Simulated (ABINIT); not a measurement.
# Beyond one shot: PbBrCl (P4/nmm), part 3 of 3

How far does self-consistency move the gap of PbBrCl (P4/nmm)?

ABINIT 10.8.3; LDA and many-body steps on it, plane waves. Known limits of the many-body steps: not at the basis limit; no spin-orbit coupling; coarse k mesh.

So far. Step 8 (evGW0, cycle 4): Against the cycle before, the gap moves by −0.001 eV. Step 11 (evGW, cycle 1): Against G0W0 in ABINIT (2×2×1 mesh, 161 bands, screening to 106.1 eV, Godby-Needs plasmon pole), the gap moves by +0.476 eV.

## Step 14: evGW, cycle 2

This step: evGW on LDA, plane waves, norm-conserving pseudopotentials.

Input file run.abi:

```
acell 3*1.0 Angstrom
rprim 
  4.703055000000 0.000000000000 0.000000000000
  0.000000000000 4.703055000000 0.000000000000
  0.000000000000 0.000000000000 7.902407000000
ntypat 3
znucl 82 35 17
natom 6
typat 1 1 2 2 3 3
xred 
  0.500000000000 0.000000000000 0.766938000000
  0.000000000000 0.500000000000 0.233062000000
  0.000000000000 0.500000000000 0.635174000000
  0.500000000000 0.000000000000 0.364826000000
  0.000000000000 0.000000000000 0.000000000000
  0.500000000000 0.500000000000 0.000000000000
pp_dirpath "pseudos"
pseudos "Pb.upf, Br.upf, Cl.upf"
ecut 34
ngkpt 2 2 1
nshiftk 1
shiftk 0 0 0
kptopt 1
chksymbreak 0
istwfk *1
occopt 1
irdwfk 1
optdriver 4
nband 161
gwcalctyp 10
ecutsigx 34
symsigma 1
nkptgw 3
kptgw 
  0.0000000000 0.0000000000 0.0000000000
  0.5000000000 0.0000000000 0.0000000000
  0.5000000000 0.5000000000 0.0000000000
bdgw 
  33 52
  33 52
  33 52
ecuteps 3.9
irdscr 1
ppmodel 1
irdqps 1
indata_prefix "in"
outdata_prefix "out"
tmpdata_prefix "tmp"
```

Started as:

```bash
> OMP_NUM_THREADS=1 mpirun -n 4 abinit run.abi > log
```

Numbers of over 12 decimals in the logs are rounded to 6 here.

What it wrote:

```text
.Version 10.8.3 of ABINIT. v10.8.2 released Aug 2026.

 Symmetries : space group P4/n m m (#129); Bravais tP (primitive tetrag.)
[... echo of the input left out ...]
== DATASET  1 ==================================================================
-   mpi_nproc: 4, omp_nthreads: 1 (-1 if OMP is not activated)

--- !DatasetInfo
iteration_state: {dtset: 1, }
dimensions: {natom: 6, nkpt: 3, mband: 161, nsppol: 1, nspinor: 1, nspden: 1, mpw: 11227, }
cutoff_energies: {ecut:  34.0, pawecutdg:  -1.0, }
[...]
Convergence of QP corrections
 >>>>> For spin  1 <<<<<
.  kptgw no:  1; Maximum DeltaE = (  -0.000  -0.000) for band index:  6
.  kptgw no:  2; Maximum DeltaE = (  -0.000  -0.000) for band index:  5
.  kptgw no:  3; Maximum DeltaE = (  -0.023  -0.000) for band index:  1

== END DATASET(S) ==============================================================
================================================================================

 -outvars: echo values of variables after computation  --------
           etotal      0.0000000000E+00
            nband         161
             nkpt           3
          spgroup         129
 [... the other variables as echoed above ...]

 Calculation completed.
```

It took 81 s on 4 MPI ranks of Arm Neoverse V1, shared host; peak memory 1.9 GiB; 5.4 min of CPU time.

This step gave:

| Item | Value |
| --- | --- |
| quasiparticle gap on the points computed | 5.935 eV |
| gap of the density functional on the mesh | 3.637 eV |
| k of the valence top | 0.5, 0.5, 0 |
| k of the conduction bottom | 0.5, 0, 0 |
| least direct quasiparticle gap on the computed points | 6.112 eV |

Against the cycle before, the gap moves by +0.043 eV.

## Step 15: Screening, 2×2×1 mesh, 161 bands, screening to 106.1 eV

This step: RPA screening on LDA, plane waves, norm-conserving pseudopotentials.

Edit run.abi of step 14 so:

```diff
@@ -27,20 +27,13 @@
 irdwfk 1
-optdriver 4
+optdriver 3
 nband 161
+ecuteps 3.9
+inclvkb 2
+awtr 1
+symchi 1
 gwcalctyp 10
-ecutsigx 34
-symsigma 1
-nkptgw 3
-kptgw 
-  0.0000000000 0.0000000000 0.0000000000
-  0.5000000000 0.0000000000 0.0000000000
-  0.5000000000 0.5000000000 0.0000000000
-bdgw 
-  33 52
-  33 52
-  33 52
-ecuteps 3.9
-irdscr 1
-ppmodel 1
-irdqps 1
+mbpt_sciss 2.390 eV
+nqptdm 1
+qptdm 
+  0 0 0
 indata_prefix "in"
```

What it wrote:

```text
.Version 10.8.3 of ABINIT. v10.8.2 released Aug 2026.

 Symmetries : space group P4/n m m (#129); Bravais tP (primitive tetrag.)
[... echo of the input left out ...]
== DATASET  1 ==================================================================
-   mpi_nproc: 4, omp_nthreads: 1 (-1 if OMP is not activated)

--- !DatasetInfo
iteration_state: {dtset: 1, }
dimensions: {natom: 6, nkpt: 3, mband: 161, nsppol: 1, nspinor: 1, nspden: 1, mpw: 11227, }
cutoff_energies: {ecut:  34.0, pawecutdg:  -1.0, }
[...]
[... chi0 elements left out ...]
 For q-point:  0.000010 0.000020 0.000030
  dielectric constant =   4.4858
  dielectric constant without local fields =   5.0616

  Average fulfillment of the sum rule on Im[epsilon] for q-point    1 :     54.35  [%]
[... wings left out ...]
== END DATASET(S) ==============================================================
================================================================================

 -outvars: echo values of variables after computation  --------
           etotal      0.0000000000E+00
            nband         161
             nkpt           3
          spgroup         129
 [... the other variables as echoed above ...]

 Calculation completed.
```

Elapsed: 47 s, on 4 MPI ranks; peak memory 1.5 GiB.

Numbers from this step:

```yaml
eps_infinity_with_local_fields_on_this_mesh_along_the_program_s_q_direction: 4.486
the_same_without_local_fields: 5.062
plasma_frequency: 26.94 eV
plane_waves_in_the_screening_matrix: 417
```

This screening uses the functional's bands under a rigid shift, the mean opening of the cycle before.

## Step 16: Screening, 2×2×1 mesh, 161 bands, screening to 106.1 eV

This step: RPA screening on LDA from quasiparticle energies, plane waves, norm-conserving pseudopotentials.

Edit run.abi of step 15 so:

```diff
@@ -33,7 +33,8 @@
 symchi 1
+irdqps 1
 gwcalctyp 10
-mbpt_sciss 2.390 eV
-nqptdm 1
+nqptdm 2
 qptdm 
-  0 0 0
+  0.5000000000 0.0000000000 0.0000000000
+  0.5000000000 0.5000000000 0.0000000000
 indata_prefix "in"
```

Input file mrgscr.stdin:

```
2
merged
q0_SCR
out_SCR
1
```

Started as:

```bash
> OMP_NUM_THREADS=1 mpirun -n 4 abinit run.abi > log; mrgscr < mrgscr.stdin
```

What it wrote:

```text
.Version 10.8.3 of ABINIT. v10.8.2 released Aug 2026.

 Symmetries : space group P4/n m m (#129); Bravais tP (primitive tetrag.)
[... echo of the input left out ...]
== DATASET  1 ==================================================================
-   mpi_nproc: 4, omp_nthreads: 1 (-1 if OMP is not activated)

--- !DatasetInfo
iteration_state: {dtset: 1, }
dimensions: {natom: 6, nkpt: 3, mband: 161, nsppol: 1, nspinor: 1, nspden: 1, mpw: 11227, }
cutoff_energies: {ecut:  34.0, pawecutdg:  -1.0, }
[...]
q-point number  2        q = ( 0.500000, 0.500000, 0.000000) [r.l.u.]
--------------------------------------------------------------------------------
[... chi0 elements left out ...]
  Average fulfillment of the sum rule on Im[epsilon] for q-point    3 :     52.93  [%]

== END DATASET(S) ==============================================================
================================================================================

 -outvars: echo values of variables after computation  --------
           etotal      0.0000000000E+00
            nband         161
             nkpt           3
          spgroup         129
 [... the other variables as echoed above ...]

 Calculation completed.
```

It took 15 s on 4 MPI ranks; peak memory 1.2 GiB; 61 s of CPU time.

Numbers from this step:

| Property | Result |
| --- | --- |
| plasma frequency | 26.94 eV |
| plane waves in the screening matrix | 417 |

This screening reads the quasiparticle levels of the cycle before.

## Step 17: evGW, cycle 3

This step: evGW on LDA, plane waves, norm-conserving pseudopotentials.

Edit run.abi of step 16 so:

```diff
@@ -27,14 +27,20 @@
 irdwfk 1
-optdriver 3
+optdriver 4
 nband 161
-ecuteps 3.9
-inclvkb 2
-awtr 1
-symchi 1
-irdqps 1
 gwcalctyp 10
-nqptdm 2
-qptdm 
+ecutsigx 34
+symsigma 1
+nkptgw 3
+kptgw 
+  0.0000000000 0.0000000000 0.0000000000
   0.5000000000 0.0000000000 0.0000000000
   0.5000000000 0.5000000000 0.0000000000
+bdgw 
+  33 52
+  33 52
+  33 52
+ecuteps 3.9
+irdscr 1
+ppmodel 1
+irdqps 1
 indata_prefix "in"
```

Started as:

```bash
> OMP_NUM_THREADS=1 mpirun -n 4 abinit run.abi > log
```

What it wrote:

```text
.Version 10.8.3 of ABINIT. v10.8.2 released Aug 2026.

 Symmetries : space group P4/n m m (#129); Bravais tP (primitive tetrag.)
[... echo of the input left out ...]
== DATASET  1 ==================================================================
-   mpi_nproc: 4, omp_nthreads: 1 (-1 if OMP is not activated)

--- !DatasetInfo
iteration_state: {dtset: 1, }
dimensions: {natom: 6, nkpt: 3, mband: 161, nsppol: 1, nspinor: 1, nspden: 1, mpw: 11227, }
cutoff_energies: {ecut:  34.0, pawecutdg:  -1.0, }
[...]
Convergence of QP corrections
 >>>>> For spin  1 <<<<<
.  kptgw no:  1; Maximum DeltaE = (   0.000   0.000) for band index: 19
.  kptgw no:  2; Maximum DeltaE = (  -0.838  -0.570) for band index:  3
.  kptgw no:  3; Maximum DeltaE = (   0.001   0.000) for band index:  7

== END DATASET(S) ==============================================================
================================================================================

 -outvars: echo values of variables after computation  --------
           etotal      0.0000000000E+00
            nband         161
             nkpt           3
          spgroup         129
 [... the other variables as echoed above ...]

 Calculation completed.
```

It took 81 s on 4 MPI ranks; peak memory 1.9 GiB.

Numbers from this step:

```yaml
quasiparticle_gap_on_the_points_computed: 5.94 eV
gap_of_the_density_functional_on_the_mesh: 3.637 eV
k_of_the_valence_top: 0.5, 0.5, 0
k_of_the_conduction_bottom: 0.5, 0, 0
least_direct_quasiparticle_gap_on_the_computed_points: 6.117 eV
```

Against the cycle before, the gap moves by +0.005 eV.

## Step 18: The runs together

Times are wall times on 4 MPI ranks of Arm Neoverse V1, shared host, good to a factor of about two. A run's time includes the screening step that it read.

```csv
run,mesh,bands,screening cutoff (eV),DFT gap (eV),gap on the mesh (eV),direct (eV),ε∞ used,time
G0W0,2×2×1,161,106.1,3.637,5.416,5.418,5.91,79 s
"evGW0, cycle 1",2×2×1,161,106.1,3.637,5.624,5.827,5.91,2.3 min
"evGW0, cycle 2",2×2×1,161,106.1,3.637,5.471,5.646,5.91,2.3 min
"evGW0, cycle 3",2×2×1,161,106.1,3.637,5.483,5.661,5.91,2.3 min
"evGW0, cycle 4",2×2×1,161,106.1,3.637,5.482,5.660,5.91,2.3 min
"evGW, cycle 1",2×2×1,161,106.1,3.637,5.892,6.068,4.68,2.4 min
"evGW, cycle 2",2×2×1,161,106.1,3.637,5.935,6.112,4.50,2.4 min
"evGW, cycle 3",2×2×1,161,106.1,3.637,5.940,6.117,4.49,2.4 min
```

## Step 19: Results

| Property | Result |
| --- | --- |
| G0W0 | 5.416 eV |
| evGW0, cycle 1 | 5.624 eV |
| evGW0, cycle 2 | 5.471 eV |
| evGW0, cycle 3 | 5.483 eV |
| evGW0, cycle 4 | 5.482 eV |
| evGW, cycle 1 | 5.892 eV |
| evGW, cycle 2 | 5.935 eV |
| evGW, cycle 3 | 5.940 eV |
| known limits | not at the basis limit; no spin-orbit coupling; coarse k mesh |

**Reading.** Only the bands that the input lists are updated; the others, empty or deep, keep the functional's energies or take a rigid shift. The evGW loop starts from the last levels of evGW0, so its cycles and time come on top of those. evGW0 ends at 5.48 eV, +0.07 eV from G0W0, after 4 cycles that took 5.4 min beside the first screening; the last moved the gap by 0.001 eV. evGW ends at 5.94 eV, +0.52 eV from G0W0, after 3 cycles that took 7.2 min beside the first screening; the last moved the gap by 0.005 eV. The first cycle of evGW0 takes the full correction, without the factor Z, so it overshoots the one-shot value. Bands and cutoff are finite, so the gap is not at the basis limit. The miss can reach some tenths of an eV and take either sign; the mesh is an error of its own. A denser mesh or path gives a starting gap of 2.89 eV: the GW mesh misses a band edge, so its gaps are not the fundamental one. The 2×2×1 mesh is coarse for this cell, which bears on the long-range parts of exchange and screening. Where an edge is built on 6p states of lead, bismuth or thallium, scalar-relativistic gaps usually stand too wide, by a few tenths to over one eV. In the updated screening the q = 0 part is built from Kohn-Sham bands under a rigid shift, the other q from the quasiparticle levels. The many-body steps are scalar-relativistic: spin-orbit coupling is not in them.

[Paths, hosts, dates, memory and timing lines, banners, echoed tables and standing remarks are left out of the program output.]

[Logs are printed without paths, hosts, clocks, repeated set-up lines and the standing remarks that a program may print on its own settings, such as how far it seeks lower states.]

[Runs of the session that timed out or met a known fault of the program may be left out.]

[Hosts, paths, dates, database ids (printed as entryN), source tags and the programs' standing remarks are cut or masked in the printed files.]

[G0W0 gaps are taken among the corrected bands and points alone; a level outside them can change the order at an edge.]

[Where the unnamed code stands beside ABINIT at settings called matched, ABINIT's density can come from a denser mesh and the files from another edition; pairs whose starting gaps differed by over 0.03 eV were left out, so agreement reads better than it is.]
